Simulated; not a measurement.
## B2O3 (Cmc2_1): the dielectric response by several routes

How strongly does B2O3 (Cmc2_1) screen? Routes: perturbation theory, a sum over states and the RPA step of G0W0.

Program: an electronic-structure code. Level of theory: linear response on LDA, plane waves, PAW. Results are calculated unless marked as measured.

**1. The starting structure**

It takes space group Cmc2_1 (No. 36, orthorhombic). Conventional cell: a = 7.817 Å, b = 4.618 Å, c = 4.133 Å, α = 90.00°, β = 90.00°, γ = 90.00°. B has 4 O at 1.38 to 1.51 Å nearest. Nearest to O lie 2 B at 1.38 Å. O has 3 B at 1.50 to 1.51 Å nearest. Farther neighbours and most contacts between anions are not listed.

The cell and positions are those that the Materials Project relaxed with its own functionals (PBE, PBE+U or r2SCAN), kept fixed.

**2. Response to a homogeneous field**

The response to a uniform field gives ε∞, a yardstick for the screening that GW builds on its mesh.

This step: dielectric response by perturbation theory, LDA, plane waves, PAW; PAW set soft_1.

The input, input.yaml:

```yaml
crystal:
  lattice:
    - [3.9086529575, -2.3092248122, 0.0]
    - [3.9086529575, 2.3092248122, 0.0]
    - [0.0, 0.0, 4.1334285]
  atoms:
    - { symbol: B, position: [0.32444873, 0.00555993, 0.43220547] }
    - { symbol: B, position: [0.67555127, 0.99444007, 0.93220547] }
    - { symbol: B, position: [0.00555993, 0.32444873, 0.93220547] }
    - { symbol: B, position: [0.99444007, 0.67555127, 0.43220547] }
    - { symbol: O, position: [0.24511893, 0.75488107, 0.49981437] }
    - { symbol: O, position: [0.75488107, 0.24511893, 0.99981437] }
    - { symbol: O, position: [0.66052302, 0.92112219, 0.58158635] }
    - { symbol: O, position: [0.33947698, 0.07887781, 0.08158635] }
    - { symbol: O, position: [0.92112219, 0.66052302, 0.08158635] }
    - { symbol: O, position: [0.07887781, 0.33947698, 0.58158635] }
kpoints:
  mp_grid: { grid: [6, 6, 6] }
hamiltonian:
  xc: lda
  pseudopotentials: { kind: paw, paw: { folder: soft_1 }, xc_functional: pbe }
scf:
  occupations: { method: fixed }
dielectric: {}
```

Started as:

```sh
$ dft run input.yaml --threads 3 --pin off --max-ram 92160MiB --backend cuda --events-out ev --progress --plain --runs-dir out --devices 1 --max-vram 13GiB
```

Numbers of over 12 decimals in the logs are rounded to 6 here.

The program printed:

```text
GPUs: using 1 of 1 available (devices: 1).
Engine: dft, x86_64-unknown-linux-gnu
Pseudopotentials: kind: paw
Pseudopotential: B, paw, valence charge 3, recommended cutoff 420 eV (normal), soft_1/B.paw
Pseudopotential: O, paw, valence charge 6, recommended cutoff 420 eV (normal), soft_1/O.paw
Functional definition: SPW92
  exchange = slater_x
  correlation = pw_c
device memory: the entry about to start is reckoned to put 3.1 GiB on a device that reports 33.2 GiB free (of which the cap on the GPU budget leaves the run 13.0 GiB)
GPU FFT provider: cuFFT
GPU libraries: cuBLAS 13.8.2, cuFFT 12.4.0, cuSOLVER 12.3.4
Crystal: 10 atoms, lattice volume = 74.616 Å³
Basis set: ecut = 420 eV, 1459 PW (Γ), exchange–correlation on 64×64×60 points (8 copies of the dense FFT grid, shifted against one another)
Bands: 34, of which v1, the nominal top of the filled ones, is band 24 counted from 1 (23 counted from 0)
Symmetry: 4 space group operations
k-points: 112 of 216 (irreducible under 1 space group operation, time reversal used)
Non-local potential: B, projectors of the file, l = 0: 2, l = 1: 2, l = 2: 1
Non-local potential: O, projectors of the file, l = 0: 2, l = 1: 2, l = 2: 1
PAW form: soft (Blöchl's): semilocal exchange-correlation on the pseudo side does not see the compensation charge
PAW frozen core: B, regenerated for the run's functional, and the local potential with it (the file was generated under x = pbe(κ = 0.804, μ = 0.219515), c = pbe(β = 0.066725))
PAW frozen core: O, regenerated for the run's functional, and the local potential with it (the file was generated under x = pbe(κ = 0.804, μ = 0.219515), c = pbe(β = 0.066725))
PAW one-centre angular grid: B, 110 points (default); XC on 64 Gauss nodes
PAW one-centre angular grid: O, 110 points (default); XC on 64 Gauss nodes
Initial density: superposition of atomic densities (chi_scale 0.1, normalization cell, long waves kept (reshape's long-wave potential 0.03 eV rms))
Initial wavefunctions: pseudopotential atomic-orbital guess
GPU buffer pool allocated for 30720 grid points (all kernels)
GPU transforms: local potential and band sums: pruned to the plane-wave sphere, on 32×32×27
Functional: x = slater, c = lda
SCF iter   1: F=—  HF=-3943.493401 eV  |F-HF|=—  |Δ(HF+E_count)|=         —  Δρ=1.30e-1  dr2=9.48e0  ethr=3.10e-3  ⟨swp⟩=5.1  Hψ=14428  notcnv=0  defer=807
preconditioner: auto → Resta (q_TF=auto, 2.535 Å⁻¹)  ε∞=3.2  [insulator: Δε(μ)=9.662 eV  Ē_g=20.026 eV  n_scr=20 (ndim 8)  ℏωp=29.8 eV  f_vac=0.007  ε∞_Penn≈3.2]
SCF iter   2: F=—  HF=-3940.848785 eV  |F-HF|=—  |Δ(HF+E_count)|=    2.64e0  Δρ=4.76e-2  dr2=9.08e-1  ethr=3.10e-3  ⟨swp⟩=2.3  Hψ=7999  notcnv=0  defer=832
SCF iter   3: F=—  HF=-3940.615876 eV  |F-HF|=—  |Δ(HF+E_count)|=   2.33e-1  Δρ=2.04e-2  dr2=2.00e-1  ethr=1.89e-3  ⟨swp⟩=2.0  Hψ=4926  notcnv=0  defer=890
SCF iter   4: F=—  HF=-3940.559272 eV  |F-HF|=—  |Δ(HF+E_count)|=   5.66e-2  Δρ=2.79e-3  dr2=2.95e-3  ethr=4.17e-4  ⟨swp⟩=2.7  Hψ=5930  notcnv=0  defer=891
SCF iter   5: F=—  HF=-3940.559665 eV  |F-HF|=—  |Δ(HF+E_count)|=   3.94e-4  Δρ=1.24e-3  dr2=6.06e-4  ethr=6.15e-6  ⟨swp⟩=2.2  Hψ=6614  notcnv=0  defer=896
SCF iter   6: F=—  HF=-3940.559681 eV  |F-HF|=—  |Δ(HF+E_count)|=   1.57e-5  Δρ=1.73e-4  dr2=2.01e-5  ethr=1.26e-6  ⟨swp⟩=2.0  Hψ=5292  notcnv=0  defer=892
SCF iter   7: F=—  HF=-3940.559667 eV  |F-HF|=—  |Δ(HF+E_count)|=   1.42e-5  Δρ=2.85e-5  dr2=6.64e-7  ethr=4.19e-8  ⟨swp⟩=2.2  Hψ=5650  notcnv=0  defer=656
SCF iter   8: F=—  HF=-3940.559869 eV  |F-HF|=—  |Δ(HF+E_count)|=   2.03e-4  Δρ=5.44e-6  dr2=2.12e-8  ethr=1.38e-9  ⟨swp⟩=2.9  Hψ=6556  notcnv=0  defer=462
SCF iter   9: F=—  HF=-3940.559869 eV  |F-HF|=—  |Δ(HF+E_count)|=   1.89e-9  Δρ=1.01e-6  dr2=6.56e-10  ethr=4.41e-11  ⟨swp⟩=2.9  Hψ=6222  notcnv=0  defer=462
SCF iter  10: F=-3940.559869 eV  HF=-3940.559869 eV  |F-HF|=3.64e-12  |Δ(HF+E_count)|=  5.78e-11  Δρ=1.76e-7  dr2=1.26e-11  ethr=1.00e-12  ⟨swp⟩=10.7  Hψ=16273  notcnv=0
SCF 1 converged in 10 iterations: F = -3940.559869 eV  dr2 = 1.26e-11
  greatest PAW one-centre occupation: 0.855 electrons in one spin orbital (limit 2), on the O atom at site 5 (counted from 0), in its partial waves of l = 0
the response reads at least the filled bands of the reference SCF and the lowest empty band at each k-point, and that SCF's band table does not vouch for those bands. The notice of the band table in this run's record says why
device memory: the entry about to start is reckoned to put 0.4 GiB on a device that reports 38.0 GiB free (of which the cap on the GPU budget leaves the run 12.9 GiB)
NSCF: frozen V_eff on 1 k-points
device memory: the entry about to start is reckoned to put 0.4 GiB on a device that reports 45.2 GiB free (of which the cap on the GPU budget leaves the run 12.9 GiB)
NSCF: frozen V_eff on 1 k-points
device memory: the entry about to start is reckoned to put 0.1 GiB (of the 0.2 GiB reckoned in all, the device holds 0.1 GiB already) on a device that reports 45.2 GiB free (of which the cap on the GPU budget leaves the run 12.9 GiB)
device memory: the entry about to start is reckoned to put 1.7 GiB (of the 1.8 GiB reckoned in all, the device holds 0.1 GiB already) on a device that reports 45.2 GiB free (of which the cap on the GPU budget leaves the run 12.9 GiB)
DFPT response loops at Γ: preconditioner auto → none (the input reference at scf.mixing.eps_inf says where Resta's filter doesn't serve); β = 0.50; Broyden in place of MSR1
SCF converged after 10 iterations
Free energy (F): -3940.559869 eV
Harris-Foulkes:  -3940.559869 eV  (|F-HF|=3.64e-12)
Internal energy: -3940.559869 eV  (E = F + TS)
E sigma→0 (E₀):  -3940.559869 eV
Fermi energy:    5.576122 eV
--- Per-component energies (eV) ---
  E_band       = -121.886315
  E_kinetic    = 1219.435965
  E_local      = -2405.199374  (includes V_loc(G=0)·N_el)
  E_nonlocal   = 363.163446
  E_hartree    = 841.542662
  E_xc         = -550.738645
  E_vxc        = -694.503049  (∫ρ·V_xc dr)
  E_paw        = -1206.390082  (= ΣΔE_a)
  E_vpaw       = -287.873586  (= ΣTr[D̂ρ^β])
  E_aug_tail   = 0.005058  (compensation charges beyond the density's cutoff)
  E_ewald      = -2203.143767
  E_core_change = 0.764866  (= ΣΔE_core)
  E_smearing   = -0.000000  (= −TS)
  E_closure    = 0.000000  (closes the sum)
  Σ components = -3940.559869   (vs F -3940.559869, Δ=0.00e0)
--- Band table (eV; the first three rows and the last of 112) ---
  k-point 0: bands = [... 20 lower, 4.1366, 4.9244, 5.2559, 5.2843, 13.9641, 14.5255, 15.0457, 15.8888, ... 6 higher]
  k-point 1: bands = [... 20 lower, 4.4982, 4.5963, 5.2742, 5.3706, 14.4204, 14.7655, 15.2256, 15.7335, ... 6 higher]
  k-point 2: bands = [... 20 lower, 4.5565, 4.8273, 5.3336, 5.5375, 14.8512, 14.8831, 15.3683, 15.4248, ... 6 higher]
  k-point 111: bands = [... 20 lower, 4.2808, 4.2808, 5.0317, 5.0317, 14.7993, 14.7993, 15.0182, 15.0182, ... 6 higher]
--- Dielectric response (ions clamped): 3 representative field directions + reference, on 112 of 216 k-points (Σ response iterations 26) ---
  k mesh reduced under 1 symmetry operation, with k and −k counted as one. Each operation leaves every solved perturbation unchanged. A smaller set is not considered because the run solves the response to a homogeneous field
  ε∞ (high-frequency dielectric tensor):
        3.114775    -0.000000     0.000000
       -0.000000     2.966640     0.000000
        0.000000     0.000000     3.014390
  Born effective charges Z* (e; rows j = field, columns β = displacement):
    site 0:
         2.88154    0.18672   -0.10964
        -0.13722    2.39947   -0.05189
         0.05490   -0.02071    2.46879
    site 1:
         2.88154    0.18672    0.10964
        -0.13722    2.39947    0.05189
        -0.05490    0.02071    2.46879
    site 2:
         2.88154   -0.18672   -0.10964
         0.13722    2.39947    0.05189
         0.05490    0.02071    2.46879
    site 3:
         2.88154   -0.18672    0.10964
         0.13722    2.39947   -0.05189
        -0.05490   -0.02071    2.46879
    site 4:
        -2.97934    0.00000    0.00000
         0.00000   -1.10353    0.04285
        -0.00000    0.02278   -1.08684
    site 5:
        -2.97934    0.00000    0.00000
         0.00000   -1.10353   -0.04285
         0.00000   -0.02278   -1.08684
    site 6:
        -1.39187    0.50868   -0.39306
         0.52259   -1.84770   -0.10167
        -0.24796   -0.16242   -1.92537
    site 7:
        -1.39187    0.50868    0.39306
         0.52259   -1.84770    0.10167
         0.24796    0.16242   -1.92537
    site 8:
        -1.39187   -0.50868   -0.39306
        -0.52259   -1.84770    0.10167
        -0.24796    0.16242   -1.92537
    site 9:
        -1.39187   -0.50868    0.39306
        -0.52259   -1.84770   -0.10167
         0.24796   -0.16242   -1.92537
  Z* charge neutrality: 2.093e-5 e pre-enforcement
  k-mesh period / interband length: 24.8 Å / 1.07 Å = 23.08 at k = (0.0000, 0.0000, 0.0000), direct gap 8.680 eV — 14 or more, which is no proof of convergence
```

The job ended after 32 s (1 × NVIDIA H100 80GB HBM3 (shared by 6 runs) with 3 threads of AMD EPYC 7R13 (Zen 3), shared host; peak memory 1.6 GiB; 78 s of CPU time).

In the SCF lines HF is the Harris–Foulkes energy and dr2 the Hartree energy of the density residual, in eV; the loop may stop once dr2 is under the threshold and the program's other checks hold. Hψ counts applications of the Hamiltonian.

One over ε∞ averages 0.33, somewhat over the quarter of exact exchange in PBE0.

High-frequency dielectric tensor:

```
3.11 0.00 0.00
0.00 2.97 0.00
0.00 0.00 3.01
```

Born effective charge (e), principal values of the symmetric part by kind of site:

| atom | atoms with these values | low | middle | high | mean |
| --- | --- | --- | --- | --- | --- |
| B1 | 4 | 2.38 | 2.48 | 2.88 | 2.58 |
| O5 | 2 | -2.98 | -1.13 | -1.06 | -1.72 |
| O7 | 4 | -2.21 | -2.02 | -0.94 | -1.72 |

In full for O5:

```
-2.98  0.00  0.00
 0.00 -1.10  0.04
 0.00  0.02 -1.09
```

**3. Independent-particle spectrum**

The independent-particle spectrum shows where the oscillator strength lies, before excitons and local fields.

This step: independent-particle optics on LDA, plane waves, PAW; PAW set soft_1.

Edit input.yaml of step 2 so:

```diff
@@ -23,2 +23,4 @@
   occupations: { method: fixed }
-dielectric: {}
+  n_extra_bands: 51
+output:
+  optics: { e_range: [0, 25], de: 0.1, sigma: 0.2 }
```

The program printed:

```text
[...]
GPUs: using 1 of 1 available (devices: 1).
[...]
GPU FFT provider: cuFFT
GPU libraries: cuBLAS 13.8.2, cuFFT 12.4.0, cuSOLVER 12.3.4
Crystal: 10 atoms, lattice volume = 74.616 Å³
Basis set: ecut = 420 eV, 1459 PW (Γ)
Bands: 75, of which v1, the nominal top of the filled ones, is band 24 counted from 1 (23 counted from 0)
[... 1 set-up line as in the run before ...]
[...]
k-points: 52 of 216 (time reversal used)
[...]
GPU buffer pool allocated for 30720 grid points (all kernels)
[...]
SCF iter   1: F=—  HF=-3943.494719 eV  |F-HF|=—  |Δ(HF+E_count)|=         —  Δρ=1.30e-1  dr2=9.48e0  ethr=3.10e-3  ⟨swp⟩=5.2  Hψ=13943  notcnv=0  defer=2523
[...]
SCF iter  10: F=-3940.559864 eV  HF=-3940.559864 eV  |F-HF|=9.09e-13  |Δ(HF+E_count)|=  7.28e-12  Δρ=4.00e-8  dr2=8.73e-13  ethr=1.00e-12  ⟨swp⟩=10.1  Hψ=24010  notcnv=0
SCF 1 converged in 10 iterations: F = -3940.559864 eV  dr2 = 8.73e-13
[...]
Optics k sum: 0 of 52 k-points
Optics k sum: 3 of 52 k-points
[...]
Optics k sum: 52 of 52 k-points
[...]
SCF converged after 10 iterations
Free energy (F): -3940.559864 eV
[...]
Internal energy: -3940.559864 eV  (E = F + TS)
E sigma→0 (E₀):  -3940.559864 eV
Fermi energy:    5.576122 eV
[...]
--- Band table (eV; the first three rows and the last of 52) ---
  k-point 0: bands = [... 20 lower, 4.1366, 4.9244, 5.2559, 5.2843, 13.9641, 14.5255, 15.0457, 15.8888, ... 47 higher]
  k-point 1: bands = [... 20 lower, 4.4982, 4.5963, 5.2742, 5.3706, 14.4204, 14.7655, 15.2256, 15.7335, ... 47 higher]
  k-point 2: bands = [... 20 lower, 4.5565, 4.8273, 5.3336, 5.5375, 14.8512, 14.8831, 15.3683, 15.4248, ... 47 higher]
  k-point 51: bands = [... 20 lower, 4.2808, 4.2808, 5.0317, 5.0317, 14.7993, 14.7993, 15.0182, 15.0182, ... 47 higher]
```

The job ended after 40 s (1 × NVIDIA H100 80GB HBM3 (shared by 6 runs) with 3 threads; peak memory 1.9 GiB).

This step gave:

- ε∞ without local fields (xx, yy, zz): 3.228, 3.112, 3.128
- electrons in the f-sum (xx, yy, zz): 34.43, 33.53, 33.59
- bands in the explicit sum (the static value is completed to all bands): 75

The sum gives ε∞ = 3.23, 3.11 and 3.13 without local fields.

Independent particles, no local fields, Gaussian width 0.2 eV. Table of ε₂ by photon energy; read off at these points:

| photon energy (eV) | xx | yy | zz |
| --- | --- | --- | --- |
| 8.0 | 0 | 0 | 0 |
| 9.0 | 2.34 | 0.380 | 0.312 |
| 9.7 | 5.92 | 1.46 | 1.71 |
| 10.0 | 5.45 | 2.10 | 2.35 |
| 11.0 | 3.52 | 4.24 | 2.87 |
| 12.0 | 3.04 | 3.88 | 3.95 |
| 13.0 | 2.40 | 3.81 | 3.93 |
| 13.7 | 2.71 | 4.89 | 5.86 |
| 14.0 | 2.97 | 5.12 | 5.84 |
| 14.4 | 3.11 | 5.76 | 5.53 |
| 15.0 | 4.22 | 5.10 | 5.37 |
| 16.0 | 3.43 | 3.51 | 4.08 |
| 17.0 | 3.19 | 3.32 | 2.64 |
| 18.0 | 2.60 | 2.77 | 2.57 |
| 19.0 | 2.57 | 2.21 | 2.12 |
| 19.8 | 3.12 | 1.73 | 1.92 |
| 20.0 | 3.04 | 1.53 | 2.13 |
| 21.0 | 1.92 | 1.54 | 2.02 |
| 22.0 | 1.21 | 1.19 | 1.12 |
| 23.0 | 1.14 | 1.04 | 0.963 |
| 24.0 | 1.34 | 0.988 | 0.910 |
| 25.0 | 1.03 | 0.985 | 0.811 |

The loss function has structure finer than the step of the table below, so its rows give means over 1 eV, whole bins alone (the curve runs from 0 to 25 eV). Peaks (eV: height): xx 23.2: 0.889; yy 24.1: 1.01.

Independent particles, no local fields, Gaussian width 0.2 eV. Table of loss function by photon energy; means over each step:

| photon energy (eV) | xx | yy | zz |
| --- | --- | --- | --- |
| 8 | 3.3e-5 | 5.4e-5 | 1.6e-5 |
| 9 | 0.0344 | 0.0140 | 0.0149 |
| 10 | 0.136 | 0.0503 | 0.0630 |
| 11 | 0.211 | 0.105 | 0.0949 |
| 12 | 0.220 | 0.138 | 0.107 |
| 13 | 0.225 | 0.140 | 0.120 |
| 14 | 0.185 | 0.149 | 0.146 |
| 15 | 0.206 | 0.202 | 0.187 |
| 16 | 0.256 | 0.283 | 0.248 |
| 17 | 0.286 | 0.316 | 0.354 |
| 18 | 0.357 | 0.357 | 0.385 |
| 19 | 0.371 | 0.393 | 0.450 |
| 20 | 0.335 | 0.583 | 0.456 |
| 21 | 0.449 | 0.663 | 0.430 |
| 22 | 0.716 | 0.793 | 0.659 |
| 23 | 0.820 | 0.928 | 0.989 |
| 24 | 0.808 | 0.963 | 1.08 |

**4. RPA screening from the G0W0 run**

G0W0 replaces the xc potential by the self-energy, built once from these orbitals. Only a window of levels is corrected, while the sums run over the empty bands that the input names. This step takes PAW set soft_1 files.

This step: G0W0 on LDA, plane waves, PAW; PAW set soft_1.

Edit input.yaml of step 3 so:

```diff
@@ -23,4 +23,7 @@
   occupations: { method: fixed }
-  n_extra_bands: 51
-output:
-  optics: { e_range: [0, 25], de: 0.1, sigma: 0.2 }
+gw:
+  n_empty_bands: 409
+  ecut_chi: 180.0
+  qp_bands: [v3, c3]
+  qp_kpoints: band_edges
+  screening: { model: contour_deformation }
```

The program printed:

```text
GPUs: using 1 of 1 available (devices: 1).
[...]
GPU FFT provider: cuFFT
GPU libraries: cuBLAS 13.8.2, cuFFT 12.4.0, cuSOLVER 12.3.4
Crystal: 10 atoms, lattice volume = 74.616 Å³
Basis set: ecut = 420 eV, 1459 PW (Γ)
Bands: 34, of which v1, the nominal top of the filled ones, is band 24 counted from 1 (23 counted from 0)
[... 1 set-up line as in the run before ...]
[...]
k-points: 52 of 216 (time reversal used)
[...]
1    23      5.2742   -26.9725     4.1759   -21.2903  0.8105     3.7529     3.7680  root
[...]
51    24      5.0317   -26.7264     4.3145   -20.8554  0.8089     3.4584     3.4751  root
    51    25     14.7992    -8.7629    -5.0351   -15.7171  0.8491    16.7365    16.7183  root
    51    26     14.7992    -8.7629    -5.0351   -15.7171  0.8491    16.7365    16.7183  root
    51    27     15.0182    -9.2997    -4.9850   -16.1318  0.8466    16.8824    16.8653  root
[key lines of the parts left out:]
SCF converged after 8 iterations
Free energy (F): -3940.559864 eV
Fermi energy:    5.576139 eV
```

Elapsed: 4.9 min, on 1 × NVIDIA H100 80GB HBM3 (shared by 6 runs) with 3 threads; peak memory 3.1 GiB.

This step gave:

```yaml
bands_summed: 433
rpa_eps_infinity_on_this_mesh_eigenvalues: 2.867, 2.912, 3.018
plane_waves_in_the_screening_matrix: 405
g0w0_gap_on_the_mesh: 11.27 eV
k_of_the_valence_top: 0.1667, -0.1667, 0.3333
k_of_the_conduction_bottom: 0, 0, 0
starting_gap_on_the_mesh: 8.388 eV
least_direct_g0w0_gap_on_the_computed_points: 11.55 eV
```

The gap on the mesh goes from 8.39 eV to 11.27 eV, a correction of +2.89 eV. Between the two edge states, bare exchange in place of the xc potential would open the gap by 11.53 eV, and correlation takes back 8.64 eV.

Mean over the mesh in bins of 0.25 1/Å. Table of static inverse dielectric function, diagonal by length of q+G:

| length of q+G (Å⁻¹) | static inverse dielectric function, diagonal |
| --- | --- |
| 0.32 | 0.355 |
| 0.54 | 0.377 |
| 0.78 | 0.410 |
| 1.01 | 0.450 |
| 1.26 | 0.495 |
| 1.50 | 0.540 |
| 1.75 | 0.585 |
| 2.00 | 0.629 |
| 2.25 | 0.670 |
| 2.50 | 0.708 |
| 2.75 | 0.742 |
| 3.01 | 0.773 |
| 3.25 | 0.800 |
| 3.50 | 0.825 |
| 3.75 | 0.845 |
| 4.00 | 0.864 |
| 4.25 | 0.880 |
| 4.50 | 0.894 |
| 4.75 | 0.907 |
| 5.00 | 0.918 |
| 5.25 | 0.929 |
| 5.50 | 0.939 |
| 5.75 | 0.948 |
| 6.00 | 0.956 |
| 6.25 | 0.963 |
| 6.50 | 0.969 |
| 6.75 | 0.974 |

**5. The values together**

Times are wall times on 1 × NVIDIA H100 80GB HBM3 (shared by 6 runs) with 3 threads of AMD EPYC 7R13 (Zen 3), shared host, good to a factor of about two.

| method | mesh | ε∞, low | middle | high | mean | time |
| --- | --- | --- | --- | --- | --- | --- |
| perturbation theory (local fields and xc kernel) | 6×6×6 | 2.97 | 3.01 | 3.11 | 3.03 | 32 s |
| sum over states (no local fields) | 6×6×6 | 3.11 | 3.13 | 3.23 | 3.16 | 40 s |
| RPA with local fields, on the GW mesh | 6×6×6 | 2.87 | 2.91 | 3.02 | 2.93 | 4.9 min |

**6. Outcome**

```json
{
  "perturbation theory (local fields and xc kernel)": "2.97, 3.01, 3.11",
  "sum over states (no local fields)": "3.11, 3.13, 3.23",
  "RPA with local fields, on the GW mesh": "2.87, 2.91, 3.02"
}
```

What this shows: Mean Born effective charge: B1 2.58, O5 -1.72, O7 -1.72 e. The most distinct maxima of the ε₂ (xx) lie at 9.7 and 15.0 eV, the highest at 9.7 eV. The loss function (xx) has a distinct peak at 23.2 eV. The sum without local fields gives 3.16 in the mean against 3.03 by perturbation theory; local fields lower ε∞ and the xc kernel gives part of it back, though the sum also carries the error of its own mesh. The RPA values on the 6×6×6 mesh average 0.97 times those of perturbation theory (means 2.93 and 3.03). Without the xc kernel RPA should lie a little lower, as the mean does. LDA usually puts the gap too low, which tends to raise ε∞. Ions are clamped, so the lattice part of the static constant is not in these numbers.

[Paths, hosts, dates, memory and timing lines, banners, echoed tables and standing remarks are left out of the program output.]

[Logs are printed without paths, hosts, clocks, repeated set-up lines and the standing remarks that a program may print on its own settings, such as how far it seeks lower states.]

[Runs of the session that timed out or met a known fault of the program may be left out.]

[Cells called generated may have been cut or substituted from an entry of the Crystallography Open Database or the Materials Project.]

[Hosts, paths, dates, database ids (printed as entryN), source tags and the programs' standing remarks are cut or masked in the printed files.]
